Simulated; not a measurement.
**Charge state 0 of Lu_Zn in ZnS (F-43m)**

How does the lattice of ZnS (F-43m) respond to Lu_Zn at charge 0, and which states lie at the filling edge? The model is a cell of 54 host atoms with 1 Zn taken out and 1 Lu put in.

Main program and level: unnamed code; plane-wave PAW DFT, r2SCAN; relaxation and single points of a defect supercell.

## (1) Set-up

The cell holds 54 atoms: 26 Zn, 27 S and 1 Lu. Cell: a = 11.435 Å, b = 11.435 Å, c = 11.435 Å, α = 60.0°, β = 60.0°, γ = 60.0°. It derives from ZnS (space group F-43m). Nearest the centre at fractional (0.667, 0.333, 0.667): Lu47 at 0.00 Å, S22 at 2.33 Å, S40 at 2.33 Å, S24 at 2.33 Å, S28 at 2.33 Å, Zn43 at 3.81 Å, Zn35 at 3.81 Å, Zn11 at 3.81 Å.

Screening for the image-charge correction: ε∞ = 6.09, ε0 = 9.21, computed on the host (DFPT, PBEsol, on the r2SCAN cell), and a cell off the functional's own equilibrium shifts the ionic part.

The cell's shortest repeat is 11.4 Å.

The total moment is held at 1 μB.

## (2) Relaxing the atoms, r2SCAN

Random displacements of about 0.05 Å break the site symmetry at the start, so that the relaxation can reach a distorted minimum if there is one. Forces are taken at one point at (¼, ¼, ¼). The electron count is odd, so at least one spin is unpaired; this run locks the moment at 1 μB.

Input file q0_M1.relax/input.yaml:

```yaml
crystal:
  lattice:
    - [0.0, 8.08548368, 8.08548368]
    - [8.08548368, 0.0, 8.08548368]
    - [8.08548368, 8.08548368, 0.0]
  atoms:
    - { symbol: Zn, position: [0.0, 0.0, 0.0] }
    - { symbol: S, position: [0.25, 0.25, 0.25] }
    - { symbol: Zn, position: [0.0, 0.0, 0.33333333] }
    - { symbol: S, position: [0.25, 0.25, 0.58333333] }
    - { symbol: Zn, position: [0.0, 0.0, 0.66666667] }
    - { symbol: S, position: [0.25, 0.25, 0.91666667] }
    - { symbol: Zn, position: [0.0, 0.33333333, 0.0] }
    - { symbol: S, position: [0.25, 0.58333333, 0.25] }
    - { symbol: Zn, position: [0.0, 0.33333333, 0.33333333] }
    - { symbol: S, position: [0.25, 0.58333333, 0.58333333] }
    - { symbol: Zn, position: [0.0, 0.33333333, 0.66666667] }
    - { symbol: S, position: [0.25, 0.58333333, 0.91666667] }
    - { symbol: Zn, position: [0.0, 0.66666667, 0.0] }
    - { symbol: S, position: [0.25, 0.91666667, 0.25] }
    - { symbol: Zn, position: [0.0, 0.66666667, 0.33333333] }
    - { symbol: S, position: [0.25, 0.91666667, 0.58333333] }
    - { symbol: Zn, position: [0.0, 0.66666667, 0.66666667] }
    - { symbol: S, position: [0.25, 0.91666667, 0.91666667] }
    - { symbol: Zn, position: [0.33333333, 0.0, 0.0] }
    - { symbol: S, position: [0.58333333, 0.25, 0.25] }
    - { symbol: Zn, position: [0.33333333, 0.0, 0.33333333] }
    - { symbol: S, position: [0.58333333, 0.25, 0.58333333] }
    - { symbol: Zn, position: [0.33333333, 0.0, 0.66666667] }
    - { symbol: S, position: [0.58333333, 0.25, 0.91666667] }
    - { symbol: Zn, position: [0.33333333, 0.33333333, 0.0] }
    - { symbol: S, position: [0.58333333, 0.58333333, 0.25] }
    - { symbol: Zn, position: [0.33333333, 0.33333333, 0.33333333] }
    - { symbol: S, position: [0.58333333, 0.58333333, 0.58333333] }
    - { symbol: Zn, position: [0.33333333, 0.33333333, 0.66666667] }
    - { symbol: S, position: [0.58333333, 0.58333333, 0.91666667] }
    - { symbol: Zn, position: [0.33333333, 0.66666667, 0.0] }
    - { symbol: S, position: [0.58333333, 0.91666667, 0.25] }
    - { symbol: Zn, position: [0.33333333, 0.66666667, 0.33333333] }
    - { symbol: S, position: [0.58333333, 0.91666667, 0.58333333] }
    - { symbol: Zn, position: [0.33333333, 0.66666667, 0.66666667] }
    - { symbol: S, position: [0.58333333, 0.91666667, 0.91666667] }
    - { symbol: Zn, position: [0.66666667, 0.0, 0.0] }
    - { symbol: S, position: [0.91666667, 0.25, 0.25] }
    - { symbol: Zn, position: [0.66666667, 0.0, 0.33333333] }
    - { symbol: S, position: [0.91666667, 0.25, 0.58333333] }
    - { symbol: Zn, position: [0.66666667, 0.0, 0.66666667] }
    - { symbol: S, position: [0.91666667, 0.25, 0.91666667] }
    - { symbol: Zn, position: [0.66666667, 0.33333333, 0.0] }
    - { symbol: S, position: [0.91666667, 0.58333333, 0.25] }
    - { symbol: Zn, position: [0.66666667, 0.33333333, 0.33333333] }
    - { symbol: S, position: [0.91666667, 0.58333333, 0.58333333] }
    - { symbol: Lu, position: [0.66666667, 0.33333333, 0.66666667] }
    - { symbol: S, position: [0.91666667, 0.58333333, 0.91666667] }
    - { symbol: Zn, position: [0.66666667, 0.66666667, 0.0] }
    - { symbol: S, position: [0.91666667, 0.91666667, 0.25] }
    - { symbol: Zn, position: [0.66666667, 0.66666667, 0.33333333] }
    - { symbol: S, position: [0.91666667, 0.91666667, 0.58333333] }
    - { symbol: Zn, position: [0.66666667, 0.66666667, 0.66666667] }
    - { symbol: S, position: [0.91666667, 0.91666667, 0.91666667] }
  host:
    repeats: [3, 3, 3]
    atoms:
      - { symbol: Zn, position: [0.0, 0.0, 0.0] }
      - { symbol: S, position: [0.75, 0.75, 0.75] }
basis:
  ecutwfc: 500
  xc_grid: 2
hamiltonian:
  xc: r2scan
  pseudopotentials: { kind: paw, paw: { folder: soft_1 } }
kpoints:
  mp_grid: { grid: [1, 1, 1], shift: [0.25, 0.25, 0.25] }
magnetization:
  spin_polarized: true
  initial_magnetization: 1
  spin_locking: { lock_magnetization: hard }
scf:
  occupations: { method: fixed }
  max_iter: 60
output:
  forces: true
  charged_corrections:
    epsilon: 6.09
    static_epsilon: 9.21
    defect_position: [0.666667, 0.333333, 0.666667]
relax:
  f_tol: 0.02
  max_steps: 80
  random_displacement: { amplitude: 0.05, seed: 9298 }
checkpoint:
  write: "../q0_M1.relax.run"
  compress: false
  write_wavefunctions: true
  write_every: 100000
```

Launch:

```
dft run input.yaml --threads 4 --pin off --max-ram 15073MiB --backend cpu --events-out ev --progress --plain --runs-dir out
```

Numbers of over 12 decimals in the logs are rounded to 6 here.

The log of the run:

```text
[... repeated set-up lines and file paths are left out, and long positions are rounded to six places ...]
Warning: This run holds its total moment fixed (magnetization.spin_locking.lock_magnetization: hard) and mixes its density by anderson or broyden (scf.mixing.algorithm, typed or taken by auto). [...]
Engine: dft, aarch64-unknown-linux-gnu
Pseudopotentials: kind: paw
Pseudopotential: Zn, paw, valence charge 12, recommended cutoff 500 eV (meta_gga), soft_1/Zn.paw
Pseudopotential: S, paw, valence charge 6, recommended cutoff 500 eV (meta_gga), soft_1/S.paw
Pseudopotential: Lu, paw, valence charge 25, recommended cutoff 500 eV (meta_gga), soft_1/Lu.paw
Functional definition: r2SCAN
  parameter k0 = 0.174
  parameter k1 = 0.065
  parameter a1 = 4.9479
  exchange = r2scan_x(k0 = k0, k1 = k1, a1 = a1)
  correlation = r2scan_c
Crystal: 54 atoms, lattice volume = 1057.178 Å³
Basis set: ecut = 500 eV, 26813 PW (Γ), exchange–correlation on 180×180×180 points (8 copies of the dense FFT grid, shifted against one another)
Bands: 304, of which v1, the nominal top of the filled ones, is band 250 counted from 1 (249 counted from 0)
Symmetry: 1 space group operations
k-points: 1
Non-local potential: Zn, projectors of the file, l = 0: 2, l = 1: 2, l = 2: 3, l = 3: 1
Non-local potential: S, projectors of the file, l = 0: 2, l = 1: 2, l = 2: 1
Non-local potential: Lu, projectors of the file, l = 0: 3, l = 1: 2, l = 2: 2, l = 3: 3
PAW form: soft (Blöchl's): semilocal exchange-correlation on the pseudo side does not see the compensation charge
PAW frozen core: Zn, regenerated for the run's functional (the file was generated under x = pbe(κ = 0.804, μ = 0.219515), c = pbe(β = 0.066725))
PAW frozen core: S, regenerated for the run's functional (the file was generated under x = pbe(κ = 0.804, μ = 0.219515), c = pbe(β = 0.066725))
PAW frozen core: Lu, regenerated for the run's functional (the file was generated under x = pbe(κ = 0.804, μ = 0.219515), c = pbe(β = 0.066725))
PAW one-centre angular grid: Zn, 590 points (default); XC on 160 Gauss nodes
PAW one-centre angular grid: S, 302 points (default); XC on 160 Gauss nodes
PAW one-centre angular grid: Lu, 974 points (default); XC on 160 Gauss nodes
Initial density: superposition of atomic densities (chi_scale 0.1, normalization cell, long waves kept (reshape's long-wave potential 0.19 eV rms))
Starting moments: Σ|m| = 1 μB on 54 of 54 sites
Initial wavefunctions: pseudopotential atomic-orbital guess
Functional: x = r2scan, c = r2scan; τ floored in thin density (d = 2e-4 eV/Å³)
SCF iter   1: F=—  HF=-125727.338156 eV  |F-HF|=—  |Δ(HF+E_count)|=         —  Δρ=2.99e-2 (↑2.99e-2 ↓2.93e-2)  dr2=5.86e1  dr2_τ=4.13e-1  dr2_m=1.30e-1  M=1.000 μB ∫|m|=1.043 μB  β_m=1.20  ethr=3.10e-3  ⟨swp⟩=6.0  Hψ=2187  notcnv=0  defer=100
preconditioner: auto → Resta (q_TF=auto, 2.407 Å⁻¹)  ε∞=5.7  [insulator: Δε(μ)=0.048 eV  Ē_g=11.616 eV  n_scr=258 (ndim 8)  ℏωp=25.3 eV  f_vac=0.000  ε∞_Penn≈5.7]
spin=Collinear: Resta preconditioning applied to the charge; magnetization (m = ρ↑ − ρ↓) channel mixes plain (no charge-response kernel on spin).
SCF iter   2: F=—  HF=-125719.883344 eV  |F-HF|=—  |Δ(HF+E_count)|=    7.45e0  Δρ=1.70e-2 (↑1.68e-2 ↓1.70e-2)  dr2=1.77e1  dr2_τ=4.86e-2  dr2_m=7.84e-3  M=1.000 μB ∫|m|=1.141 μB  β_m=1.20  ethr=3.10e-3  ⟨swp⟩=4.5  Hψ=1196  notcnv=0  defer=102  κ⁻¹=1.0e0(r=1)
SCF iter   3: F=—  HF=-125717.465701 eV  |F-HF|=—  |Δ(HF+E_count)|=    2.42e0  Δρ=7.30e-3 (↑7.13e-3 ↓7.30e-3)  dr2=2.85e0  dr2_τ=1.41e-2  dr2_m=8.09e-3  M=1.000 μB ∫|m|=1.176 μB  β_m=1.20  ethr=3.10e-3  ⟨swp⟩=3.0  Hψ=1441  notcnv=0  defer=105  κ⁻¹=4.8e-2(r=2)
SCF iter   4: F=—  HF=-125717.674874 eV  |F-HF|=—  |Δ(HF+E_count)|=   2.09e-1  Δρ=5.38e-3 (↑5.38e-3 ↓3.43e-3)  dr2=1.49e0  dr2_τ=7.82e-3  dr2_m=4.72e-2  M=1.000 μB ∫|m|=1.130 μB  β_m=1.20  ethr=5.71e-4  ⟨swp⟩=3.5  Hψ=1189  notcnv=0  defer=105  κ⁻¹=2.3e-2(r=3)
SCF iter   5: F=—  HF=-125717.725548 eV  |F-HF|=—  |Δ(HF+E_count)|=   5.07e-2  Δρ=3.69e-3 (↑3.69e-3 ↓3.15e-3)  dr2=8.66e-1  dr2_τ=3.28e-3  dr2_m=4.41e-3  M=1.000 μB ∫|m|=1.067 μB  β_m=1.20  ethr=2.98e-4  ⟨swp⟩=2.5  Hψ=1171  notcnv=0  defer=105  κ⁻¹=1.5e-3(r=4)
SCF iter   6: F=—  HF=-125717.696124 eV  |F-HF|=—  |Δ(HF+E_count)|=   2.94e-2  Δρ=2.02e-3 (↑2.02e-3 ↓1.57e-3)  dr2=1.34e-1  dr2_τ=5.23e-4  dr2_m=6.32e-3  M=1.000 μB ∫|m|=1.081 μB  β_m=1.20  ethr=1.74e-4  ⟨swp⟩=4.0  Hψ=1022  notcnv=0  defer=105  κ⁻¹=8.5e-4(r=5)
SCF iter   7: F=—  HF=-125717.716224 eV  |F-HF|=—  |Δ(HF+E_count)|=   2.01e-2  Δρ=8.76e-4 (↑8.76e-4 ↓8.70e-4)  dr2=2.90e-2  dr2_τ=1.36e-4  dr2_m=9.06e-5  M=1.000 μB ∫|m|=1.079 μB  β_m=1.20  ethr=2.68e-5  ⟨swp⟩=2.5  Hψ=1172  notcnv=0  defer=105  κ⁻¹=3.5e-4(r=6)
SCF iter   8: F=—  HF=-125717.716147 eV  |F-HF|=—  |Δ(HF+E_count)|=   7.72e-5  Δρ=5.74e-4 (↑5.74e-4 ↓5.25e-4)  dr2=1.32e-2  dr2_τ=9.37e-5  dr2_m=1.37e-4  M=1.000 μB ∫|m|=1.074 μB  β_m=1.20  ethr=5.80e-6  ⟨swp⟩=2.0  Hψ=1013  notcnv=0  defer=105  κ⁻¹=1.4e-4(r=7)
SCF iter   9: F=—  HF=-125717.716466 eV  |F-HF|=—  |Δ(HF+E_count)|=   3.19e-4  Δρ=2.05e-4 (↑2.05e-4 ↓1.93e-4)  dr2=1.45e-3  dr2_τ=8.02e-6  dr2_m=3.00e-5  M=1.000 μB ∫|m|=1.076 μB  β_m=1.20  ethr=2.64e-6  ⟨swp⟩=3.5  Hψ=1018  notcnv=0  defer=105  κ⁻¹=1.1e-5(r=8)
SCF iter  10: F=—  HF=-125717.717529 eV  |F-HF|=—  |Δ(HF+E_count)|=   1.06e-3  Δρ=1.57e-4 (↑1.55e-4 ↓1.57e-4)  dr2=7.69e-4  dr2_τ=7.28e-6  dr2_m=5.74e-6  M=1.000 μB ∫|m|=1.078 μB  β_m=1.20  ethr=2.90e-7  ⟨swp⟩=2.0  Hψ=1052  notcnv=0  defer=105  κ⁻¹=5.8e-6(r=8)
SCF iter  11: F=—  HF=-125717.717758 eV  |F-HF|=—  |Δ(HF+E_count)|=   2.29e-4  Δρ=5.60e-5 (↑5.60e-5 ↓4.06e-5)  dr2=1.06e-4  dr2_τ=1.04e-6  dr2_m=5.55e-6  M=1.000 μB ∫|m|=1.079 μB  β_m=1.20  ethr=1.54e-7  ⟨swp⟩=2.0  Hψ=1013  notcnv=0  defer=105  κ⁻¹=3.8e-6(r=8)
SCF iter  12: F=—  HF=-125717.717719 eV  |F-HF|=—  |Δ(HF+E_count)|=   3.93e-5  Δρ=2.24e-5 (↑2.17e-5 ↓2.24e-5)  dr2=1.29e-5  dr2_τ=3.28e-7  dr2_m=1.68e-7  M=1.000 μB ∫|m|=1.078 μB  β_m=1.20  ethr=2.13e-8  ⟨swp⟩=2.0  Hψ=1009  notcnv=0  defer=105  κ⁻¹=1.4e-5(r=8)
SCF iter  13: F=—  HF=-125717.717748 eV  |F-HF|=—  |Δ(HF+E_count)|=   2.92e-5  Δρ=1.63e-5 (↑1.61e-5 ↓1.63e-5)  dr2=8.13e-6  dr2_τ=1.50e-7  dr2_m=1.90e-8  M=1.000 μB ∫|m|=1.078 μB  β_m=1.20  ethr=2.00e-9  ⟨swp⟩=5.0  Hψ=2548  notcnv=0  κ⁻¹=2.0e-6(r=8)
SCF iter  14: F=-125717.717775 eV  HF=-125717.717774 eV  |F-HF|=6.75e-7  |Δ(HF+E_count)|=   2.59e-5  Δρ=9.51e-6 (↑9.14e-6 ↓9.51e-6)  dr2=2.78e-6  dr2_τ=2.41e-8  dr2_m=3.11e-8  M=1.000 μB ∫|m|=1.078 μB  ethr=1.63e-9  ⟨swp⟩=5.0  Hψ=2106  notcnv=0
SCF 1 converged in 14 iterations: F = -125717.717775 eV  dr2 = 2.78e-6
[...]
SCF iter   1: F=—  HF=-125719.461737 eV  |F-HF|=—  |Δ(HF+E_count)|=         —  Δρ=3.44e-4 (↑3.10e-4 ↓3.44e-4)  dr2=3.72e-3  dr2_τ=3.28e-3  dr2_m=7.08e-6  M=1.000 μB ∫|m|=1.074 μB  β_m=1.20  ethr=7.33e-6  ⟨swp⟩=7.0  Hψ=1526  notcnv=0  defer=105
SCF iter   2: F=—  HF=-125719.471503 eV  |F-HF|=—  |Δ(HF+E_count)|=   9.77e-3  Δρ=2.22e-4 (↑2.22e-4 ↓2.17e-4)  dr2=1.22e-3  dr2_τ=5.69e-6  dr2_m=3.28e-7  M=1.000 μB ∫|m|=1.074 μB  β_m=1.20  ethr=7.46e-7  ⟨swp⟩=4.0  Hψ=1179  notcnv=0  defer=105  κ⁻¹=1.0e0(r=1)
SCF iter   3: F=—  HF=-125719.471428 eV  |F-HF|=—  |Δ(HF+E_count)|=   7.54e-5  Δρ=1.40e-4 (↑1.37e-4 ↓1.40e-4)  dr2=4.66e-4  dr2_τ=1.74e-6  dr2_m=1.01e-7  M=1.000 μB ∫|m|=1.074 μB  β_m=1.20  ethr=2.44e-7  ⟨swp⟩=3.0  Hψ=1016  notcnv=0  defer=105  κ⁻¹=4.5e-2(r=2)
SCF iter   4: F=—  HF=-125719.471444 eV  |F-HF|=—  |Δ(HF+E_count)|=   1.60e-5  Δρ=5.37e-5 (↑5.37e-5 ↓5.25e-5)  dr2=8.71e-5  dr2_τ=3.55e-7  dr2_m=8.51e-8  M=1.000 μB ∫|m|=1.074 μB  β_m=1.20  ethr=9.33e-8  ⟨swp⟩=3.0  Hψ=1017  notcnv=0  defer=105  κ⁻¹=1.4e-3(r=3)
SCF iter   5: F=—  HF=-125719.472167 eV  |F-HF|=—  |Δ(HF+E_count)|=   7.23e-4  Δρ=1.87e-5 (↑1.87e-5 ↓1.81e-5)  dr2=1.78e-5  dr2_τ=5.78e-8  dr2_m=3.13e-7  M=1.000 μB ∫|m|=1.074 μB  β_m=1.20  ethr=1.75e-8  ⟨swp⟩=2.0  Hψ=1013  notcnv=0  defer=100  κ⁻¹=6.9e-4(r=4)
SCF iter   6: F=—  HF=-125719.472166 eV  |F-HF|=—  |Δ(HF+E_count)|=   8.73e-7  Δρ=1.04e-5 (↑9.23e-6 ↓1.04e-5)  dr2=3.84e-6  dr2_τ=1.01e-8  dr2_m=2.43e-8  M=1.000 μB ∫|m|=1.074 μB  β_m=1.20  ethr=3.58e-9  ⟨swp⟩=2.0  Hψ=1009  notcnv=0  defer=100  κ⁻¹=2.5e-4(r=5)
SCF iter   7: F=—  HF=-125719.472166 eV  |F-HF|=—  |Δ(HF+E_count)|=   2.84e-7  Δρ=7.49e-6 (↑7.49e-6 ↓6.95e-6)  dr2=1.75e-6  dr2_τ=7.16e-9  dr2_m=9.17e-9  M=1.000 μB ∫|m|=1.074 μB  β_m=1.20  ethr=7.70e-10  ⟨swp⟩=2.0  Hψ=942  notcnv=0  defer=100  κ⁻¹=8.8e-5(r=6)
SCF iter   8: F=—  HF=-125719.472167 eV  |F-HF|=—  |Δ(HF+E_count)|=   4.23e-7  Δρ=2.14e-6 (↑2.14e-6 ↓1.98e-6)  dr2=1.23e-7  dr2_τ=1.36e-9  dr2_m=1.22e-9  M=1.000 μB ∫|m|=1.074 μB  β_m=1.20  ethr=3.51e-10  ⟨swp⟩=3.0  Hψ=1011  notcnv=0  defer=101  κ⁻¹=6.1e-6(r=7)
SCF iter   9: F=-125719.472167 eV  HF=-125719.472167 eV  |F-HF|=5.09e-10  |Δ(HF+E_count)|=   5.85e-9  Δρ=1.34e-6 (↑1.28e-6 ↓1.34e-6)  dr2=6.63e-8  dr2_τ=3.12e-10  dr2_m=1.36e-10  M=1.000 μB ∫|m|=1.074 μB  ethr=2.00e-11  ⟨swp⟩=4.5  Hψ=2113  notcnv=0
SCF 4 converged in 9 iterations: F = -125719.472167 eV  dr2 = 6.63e-8
relax step   4: F+E_penalty+E_count = -125719.47216685 eV  Δ(F+E_penalty+E_count) = -3.392e-3 eV  max|allowed force component| = 1.181e-2 eV/Å  Δτ_max = 0.0078 Å  (9 SCF iters, accepted)
NSCF: frozen V_eff on 1 k-points
the band table was solved once a step of the walk had ended and its energy, with any forces and stress, was formed, with the checks that follow a solve (2742 applications of the Hamiltonian). They found nothing against the state; [...]
iter 1 solved again at ethr=1.33e-11 eV; its pass at ethr=3.10e-3 eV (dr2=6.63e-8 eV) is discarded
SCF iter   1: F=—  HF=-125719.472167 eV  |F-HF|=—  |Δ(HF+E_count)|=         —  Δρ=1.34e-6 (↑1.28e-6 ↓1.34e-6)  dr2=6.63e-8  dr2_τ=3.13e-10  dr2_m=1.36e-10  M=1.000 μB ∫|m|=1.074 μB  β_m=1.20  ethr=1.33e-11  ⟨swp⟩=2.0  Hψ=1698  notcnv=0
SCF iter   2: F=-125719.472167 eV  HF=-125719.472167 eV  |F-HF|=4.76e-9  |Δ(HF+E_count)|=   3.99e-9  Δρ=9.52e-7 (↑9.52e-7 ↓9.46e-7)  dr2=4.16e-8  dr2_τ=1.58e-10  dr2_m=9.32e-12  M=1.000 μB ∫|m|=1.074 μB  ethr=1.33e-11  ⟨swp⟩=4.0  Hψ=2080  notcnv=0
SCF 5 converged in 2 iterations: F = -125719.472167 eV  dr2 = 4.16e-8
NSCF: frozen V_eff on 1 k-points
the band table was solved once a step of the walk had ended and its energy, with any forces and stress, was formed, with the checks that follow a solve (1911 applications of the Hamiltonian). They found nothing against the state; [...]
SCF converged after 2 iterations
Stability not checked: this state was not tested for a lower state beside it, because the mixer in use, unlike msr1, does not test its closes by its own steps (another_mixer; see scf.mixing.algorithm and scf.lower_state_search)
Magnetization: 1.0000 μB (250.0000 up, 249.0000 down)
Absolute magnetization: 1.0889 μB (∫|ρ↑−ρ↓|, with the PAW one-centre terms)
Spin contamination: 0.0003 ħ² per cell (⟨S²⟩ above its minimum at these occupations)
Per-site moments (μB) at R_I (Å): [(0.00676773, 0.960354), (0.00951962, 0.951628), (0.00698609, 0.957724), [... 51 left out ...]
Free energy (F): -125719.472167 eV
Harris-Foulkes:  -125719.472167 eV  (|F-HF|=4.76e-9)
Internal energy: -125719.472167 eV  (E = F + TS)
E sigma→0 (E₀):  -125719.472167 eV
Fermi energy:    8.993993 (↑ 8.993993, ↓ 5.800027) eV
--- Per-component energies (eV) ---
  E_band       = -93.344258
  E_kinetic    = 7095.941878
  E_local      = -67176.591699  (includes V_loc(G=0)·N_el)
  E_nonlocal   = 23089.315280
  E_hartree    = 26033.632293
  E_xc         = -4300.578266
  E_vxc        = -4039.183765  (∫ρ·V_xc dr)
  E_paw        = -73911.502305  (= ΣΔE_a)
  E_vpaw       = -11328.346639  (= ΣTr[D̂ρ^β])
  E_aug_tail   = 0.001814  (compensation charges beyond the density's cutoff)
  E_vtau       = 198.256860  (kinetic-family band-sum trace: ∫τ·v_τ [+ j·A + Jᵃ·Aᵃ] dr)
  E_ewald      = -36542.652527
  E_core_change = -7.038635  (= ΣΔE_core)
  E_smearing   = -0.000000  (= −TS)
  E_closure    = 0.000000  (closes the sum)
  Σ components = -125719.472167   (vs F -125719.472167, Δ=0.00e0)
--- Forces (eV/Å), atoms counted from 1 ---
  atom   1  Zn     0.00107799    -0.00195418     0.00071486
  atom   2  S      0.00225561     0.00772283     0.00473437
  [... 8 atoms left out ...]
  atom  11  Zn    -0.01180536    -0.00320928    -0.00151298
  [... 10 atoms left out ...]
  atom  22  S      0.00234925    -0.00262785    -0.00000505
  [... 1 atom left out ...]
  atom  24  S      0.00337820    -0.00366701    -0.00462963
  atom  25  Zn    -0.00301579     0.00543068    -0.00052905
  [... 2 atoms left out ...]
  atom  28  S      0.00243532    -0.00480594     0.00061510
  [... 6 atoms left out ...]
  atom  35  Zn     0.00272056     0.00329563    -0.00645072
  [... 4 atoms left out ...]
  atom  40  S     -0.00215716     0.00331228    -0.00561763
  [... 2 atoms left out ...]
  atom  43  Zn    -0.00635466    -0.00247163    -0.00847958
  [... 3 atoms left out ...]
  atom  47  Lu     0.00173109     0.00553311     0.00728507
  [... 5 atoms left out ...]
  atom  53  Zn    -0.00168340    -0.00189573    -0.00137751
  [... 1 atom left out ...]
  max |Σ_I F_I| component: 6.26e-4 eV/Å
--- Band table (eV) ---
  k-point 0 ↑: bands = ["-51.1000", "-21.2190", "-21.2028", "-21.2017", [... 296 left out ...] "12.9654", "12.9913", "13.0970", "13.0996"]
  k-point 0 ↓: bands = ["-51.0995", "-21.2173", "-21.2011", "-21.2001", [... 296 left out ...] "12.9979", "13.0251", "13.1313", "13.1338"]
--- Relaxed structure (4 steps of the walk, 4 accepted, 0 SCFs on fresh bases) ---
  F+E_penalty+E_count = -125719.47216685 eV   max|allowed force component| = 1.181e-2 eV/Å
  atoms:
    - { symbol: Zn, position: [0.000719, -0.001253, 0.000558] }
    - { symbol: S, position: [0.250677, 0.249554, 0.250702] }
    [... 8 atoms left out ...]
    - { symbol: Zn, position: [0.005055, 0.334879, 0.668657] }
    [... 10 atoms left out ...]
    - { symbol: S, position: [0.578658, 0.244653, 0.578551] }
    [... 1 atom left out ...]
    - { symbol: S, position: [0.576686, 0.242870, 0.937349] }
    - { symbol: Zn, position: [0.324961, 0.335174, 0.003753] }
    [... 2 atoms left out ...]
    - { symbol: S, position: [0.577048, 0.602954, 0.576413] }
    [... 6 atoms left out ...]
    - { symbol: Zn, position: [0.325448, 0.670235, 0.668102] }
    [... 4 atoms left out ...]
    - { symbol: S, position: [0.936979, 0.243040, 0.576789] }
    [... 2 atoms left out ...]
    - { symbol: Zn, position: [0.668593, 0.334811, 0.005265] }
    [... 3 atoms left out ...]
    - { symbol: Lu, position: [0.668187, 0.334226, 0.668651] }
    [... 5 atoms left out ...]
    - { symbol: Zn, position: [0.668482, 0.671250, 0.668392] }
    [... 1 atom left out ...]
```

Wall time 5.6 min (4 threads of Arm Neoverse V2, shared host); peak memory 5.1 GiB; 22 min of CPU time.

(Part 1 of 2 ends here.)

[Logs are printed without paths, hosts, clocks, repeated set-up lines and the standing remarks that a program may print on its own settings, such as how far it seeks lower states.]

[Hosts, paths, dates, database ids (printed as entryN), source tags and the programs' standing remarks are cut or masked in the printed files.]

[A defect's name tells the site on which it was built; relaxed atoms can leave that site.]

[For some hosts the program warned that the k-mesh of the response run may be too coarse for force constants and the static dielectric constant; such warnings are not shown here.]
